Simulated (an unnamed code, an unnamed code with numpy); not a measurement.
# Band extrema and thermoelectric coefficients of AlAs, part 2 of 2

How do electrons and holes move in AlAs? Find the band edges, their curvature and the transport coefficients against doping.

unnamed code; DFT PBE, scalar-relativistic, plane waves, norm-conserving pseudopotentials.

So far, gap on the ground-state mesh (eV): 1.44 in steps 2, 3 and 5.

## (6) Boltzmann transport at constant relaxation time

The bands are interpolated by star functions and summed on a fine mesh. With rigid bands and one relaxation time τ, the Seebeck coefficient is free of τ and the conductivities scale with it.

This step: DFT PBE, scalar-relativistic, plane waves, norm-conserving pseudopotentials (unnamed code with numpy post-processing).

This step gave:

```
hole density-of-states mass at 300 K     : 1.8 m_e, all valleys
electron density-of-states mass at 300 K : 0.764 m_e, all valleys; rough where light
gap used                                 : 1.443 eV
```

Rigid bands, constant relaxation time; rows that the mesh does not resolve are left out; x, y and z agree. Transport, by row, the first 40 of 48 rows:

```
T (K)  doping (cm^-3, + holes)  mu - E_VBM (eV)  S x (uV/K)  sigma/tau x (1/(Ω m s))  kappa_e/tau x (W/(m K s))  S² sigma/tau x (W/(m K² s))  R_H, B along z (cm³/C)  Lorenz number (1e-8 V²/K²)  conductivity mass (m_e)  minority/majority carriers  mean S with tau ~ 1/DOS (uV/K)
  300                 -1.00e21            1.841       -29.6                  6.47e19                    4.72e14                      5.65e10                -0.00441                        2.43                    0.436                    7.10e-33                           -12.1
  300                 -3.00e20            1.638       -53.8                  2.22e19                    1.55e14                      6.41e10                 -0.0178                        2.33                    0.382                    6.20e-29                           -28.4
  300                 -1.00e20            1.536       -99.8                  8.04e18                    5.16e13                      8.01e10                 -0.0555                        2.14                    0.351                    9.50e-27                             -65
  300                 -3.00e19            1.473      -178.6                  2.50e18                    1.46e13                      7.99e10                  -0.187                        1.95                    0.338                    3.60e-25                            -137
  300                 -1.00e19            1.435      -264.9                  8.43e17                    4.73e12                      5.91e10                  -0.562                        1.87                    0.334                    4.80e-24                          -219.2
  300                 -3.00e18              1.4      -365.5                  2.54e17                    1.40e12                      3.39e10                   -1.88                        1.84                    0.333                    6.20e-23                          -317.8
  300                 -1.00e18             1.37      -459.2                  8.46e16                    4.65e11                      1.78e10                   -5.63                        1.83                    0.333                    5.80e-22                          -410.9
  300                 -1.00e17             1.31      -657.2                  8.47e15                    4.64e10                       3.66e9                   -56.3                        1.83                    0.333                    5.90e-20                          -608.6
  300                  1.00e17           0.1657       794.3                  5.69e15                    2.97e10                       3.59e9                    64.2                        1.74                    0.496                    5.90e-20                           732.9
  300                  1.00e18            0.106       595.9                  5.69e16                    2.97e11                      2.02e10                    6.42                        1.74                    0.495                    5.90e-22                           534.8
  300                  3.00e18           0.0774       501.4                  1.71e17                    8.91e11                      4.30e10                    2.14                        1.74                    0.495                    6.50e-23                           440.9
  300                  1.00e19           0.0453       398.1                  5.72e17                    2.97e12                      9.07e10                   0.637                        1.73                    0.493                    5.60e-24                           339.7
  300                  3.00e19           0.0145       304.7                  1.73e18                    8.95e12                      1.61e11                   0.209                        1.72                    0.488                    5.70e-25                             252
  300                  1.00e20          -0.0246       204.3                  5.88e18                    3.05e13                      2.46e11                  0.0601                        1.73                    0.479                    3.80e-26                           167.4
  300                  3.00e20          -0.0746       117.3                  1.77e19                    9.99e13                      2.43e11                  0.0187                        1.88                    0.478                    1.80e-27                            96.8
  300                  1.00e21          -0.1801        52.1                  5.35e19                    3.73e14                      1.45e11                  0.0051                        2.32                    0.527                    9.20e-30                            30.1
  600                 -1.00e21            1.833       -59.4                  6.46e19                    9.32e14                      2.28e11                -0.00435                        2.41                    0.437                    7.60e-17                           -26.5
  600                 -3.00e20            1.625      -103.8                  2.16e19                    2.85e14                      2.33e11                 -0.0174                         2.2                    0.391                    1.40e-14                           -61.4
  600                 -1.00e20            1.511      -171.2                  7.68e18                    9.26e13                      2.25e11                 -0.0544                        2.01                    0.367                    3.90e-13                            -123
  600                 -3.00e19            1.426      -263.5                  2.37e18                    2.71e13                      1.64e11                  -0.184                        1.91                    0.357                    6.70e-12                          -212.3
  600                 -1.00e19            1.363      -354.7                  7.96e17                    8.93e12                      1.00e11                  -0.552                        1.87                    0.354                    6.80e-11                          -302.3
  600                 -3.00e18            1.298      -457.2                  2.39e17                    2.67e12                      5.00e10                   -1.84                        1.86                    0.353                    8.00e-10                          -404.4
  600                 -1.00e18            1.241      -551.5                  7.98e16                    8.88e11                      2.43e10                   -5.53                        1.85                    0.353                     7.30e-9                          -498.5
  600                 -1.00e17            1.121      -749.8                  7.99e15                    8.88e10                       4.49e9                   -55.3                        1.85                    0.353                     7.30e-7                          -696.7
  600                  1.00e17           0.3907       868.4                  5.67e15                    5.63e10                       4.28e9                    56.8                        1.66                    0.497                     7.30e-7                           827.8
  600                  1.00e18           0.2716         670                  5.67e16                    5.63e11                      2.54e10                    5.68                        1.66                    0.497                     7.30e-9                           629.5
  600                  3.00e18           0.2146       575.3                  1.70e17                    1.69e12                      5.63e10                    1.89                        1.66                    0.497                    8.10e-10                           534.9
  600                  1.00e19           0.1518       471.7                  5.67e17                    5.65e12                      1.26e11                   0.566                        1.66                    0.497                    7.20e-11                           431.7
  600                  3.00e19           0.0933       377.4                  1.70e18                    1.70e13                      2.42e11                   0.188                        1.67                    0.497                    7.70e-12                           338.3
  600                  1.00e20           0.0251       274.9                  5.66e18                    5.79e13                      4.27e11                  0.0557                        1.71                    0.498                    6.20e-13                           238.4
  600                  3.00e20          -0.0486       184.6                  1.68e19                    1.83e14                      5.71e11                   0.018                        1.82                    0.505                    5.00e-14                           151.4
  600                  1.00e21          -0.1686       101.6                  5.24e19                    6.65e14                      5.41e11                 0.00506                        2.11                    0.538                    1.50e-15                            69.4
  900                 -1.00e21             1.82       -89.5                  6.44e19                    1.40e15                      5.15e11                -0.00428                        2.42                    0.438                    2.30e-11                           -42.4
  900                 -3.00e20            1.601      -147.2                  2.11e19                    4.13e14                      4.56e11                 -0.0168                        2.18                    0.401                     1.30e-9                           -93.5
  900                 -1.00e20             1.47      -223.5                  7.35e18                    1.35e14                      3.67e11                 -0.0526                        2.04                    0.383                     2.10e-8                          -166.7
  900                 -3.00e19             1.36      -320.1                  2.25e18                    3.99e13                      2.30e11                  -0.178                        1.97                    0.376                     2.90e-7                          -261.8
  900                 -1.00e19            1.269      -412.6                  7.54e17                    1.32e13                      1.28e11                  -0.536                        1.95                    0.374                     2.80e-6                          -353.9
  900                 -3.00e18            1.174      -515.6                  2.27e17                    3.98e12                      6.02e10                   -1.79                        1.95                    0.373                     3.20e-5                          -456.7
  900                 -1.00e18            1.088      -609.6                  7.56e16                    1.38e12                      2.81e10                   -5.36                        2.03                    0.373                     2.90e-4                            -551
  900                 -1.00e17           0.9116      -766.4                  7.93e15                    7.01e11                       4.66e9                   -49.5                        9.82                    0.365                       0.028                          -736.8
```

Mean of the diagonal. The Seebeck coefficient by p-type doping:

```
p-type doping (cm^-3)  300 K (μV/K)  600 K (μV/K)  900 K (μV/K)
               1.0e17           794           868           839
               1.0e18           596           670           717
               3.0e18           501           575           623
               1.0e19           398           472           520
               3.0e19           305           377           425
               1.0e20           204           275           323
               3.0e20           117           185           232
               1.0e21          52.1           102           142
```

Density of states against energy, zero at the valence-band maximum; read off at these points:

energy (eV), density of states (states/eV/cell) and a bar:
```
    -1.50       1.66 ##############################
    -1.46       1.67 ##############################
    -1.40       1.58 #############################
    -1.30       1.56 ############################
    -1.20       1.63 #############################
    -1.10       1.58 #############################
    -1.00       1.47 ###########################
    -0.90       1.50 ###########################
    -0.80       1.41 #########################
    -0.70       1.00 ##################
    -0.60       0.82 ###############
    -0.50       0.68 ############
    -0.40       0.60 ###########
    -0.30       0.50 #########
    -0.20       0.39 #######
    -0.10       0.29 #####
     0.00       0.02 
     0.10       0.00 
     0.20       0.00 
     0.30       0.00 
     0.40       0.00 
     0.50       0.00 
     0.60       0.00 
     0.70       0.00 
     0.80       0.00 
     0.90       0.00 
     1.00       0.00 
     1.10       0.00 
     1.20       0.00 
     1.30       0.00 
     1.40       0.00 
     1.50       0.05 #
     1.60       0.09 ##
     1.70       0.12 ##
     1.80       0.15 ###
     1.90       0.23 ####
     2.00       0.28 #####
     2.10       0.35 ######
     2.20       0.46 ########
     2.30       0.53 ##########
     2.40       0.70 #############
     2.50       0.77 ##############
     2.60       1.00 ##################
     2.70       1.04 ###################
     2.80       1.29 #######################
     2.88       1.44 ##########################
     2.90       1.29 #######################
     2.92       1.62 #############################
```

Settings: bands on 16×16×16 points, 940 star functions (5 a point), sums on 99×99×99; no shift of the gap.

The thermal density-of-states mass of electrons, 0.76 mₑ, agrees with 0.76 mₑ from the curvature and the valley count.

## (7) Results

```json
{
 "gap": "1.443 eV, indirect",
 "valence-band maximum": "Γ",
 "conduction-band minimum": "X",
 "electron masses (mₑ)": "0.238, 0.238, 0.855",
 "electron valleys": "3",
 "hole masses along [100], from the top branch down (mₑ)": "0.48, 0.48, 0.119",
 "hole masses along [111], from the top branch down (mₑ)": "1.21, 1.21, 0.0916",
 "Seebeck coefficient at 300 K, n-type 1e19 cm⁻³ (x, y, z)": "-265, -265, -265 µV/K",
 "Seebeck coefficient at 300 K, p-type 1e19 cm⁻³ (x, y, z)": "398, 398, 398 µV/K"
}
```

In words: AlAs has an indirect gap of 1.44 eV at this level, from Γ to X, with conductivity masses of 0.31 mₑ (from the curvature) for electrons and 0.49 mₑ (thermal average) for holes. The conduction valley is strongly anisotropic: its heaviest mass is 3.6 times its lightest. The valence top is 3-fold degenerate, so holes have several branches whose masses depend on direction. Spin–orbit coupling, left out here, would split a branch off, which lowers the hole density of states and the p-type Seebeck coefficient. At 1e20 cm⁻³ and 300 K the power factor over τ is larger for holes, by a factor of 3.1; equal relaxation times are assumed, which favours heavy bands. Between 1e17 and 1e18 cm⁻³ the Seebeck coefficient of holes falls by 198 µV/K, the (k/e) ln 10 = 198 µV/K a decade of a non-degenerate gas. Semilocal functionals usually give gaps that are too small, and light masses that are too light along with them. Spin–orbit coupling is left out, which can shift and split bands of the heavier elements. The cell is held at the given size, where this functional leaves a pressure of 2.6 GPa; gaps, masses and elastic constants belong to that cell.

Measured cost of this study's runs, whether or not they are used above (unnamed code, PBE, AlAs, 2 atoms, cutoff 1142.9 eV), all on 4 threads of Intel Xeon at 2.50GHz (Skylake/Cascade Lake), shared host:

| run | k-mesh | dense mesh | wall time |
| --- | --- | --- | --- |
| SCF | 6×6×6 | – | 11 s |
| SCF | 8×8×8 | – | 13 s |
| SCF, dense-mesh levels and bands, from a saved state | 8×8×8 | 16×16×16 | 28 s |
| SCF and states at listed k-points, from a saved state | 8×8×8 | – | 36 s |

Each time is that of one step. Some steps read the files of earlier runs, which need not all be listed here.

[Launcher and loader lines and one remark on files are left out of these logs.]

[Logs are printed without paths, hosts, clocks, repeated set-up lines and the standing remarks that a program may print on its own settings, such as how far it seeks lower states.]

[Hosts, paths, dates, database ids (printed as entryN), source tags and the programs' standing remarks are cut or masked in the printed files.]
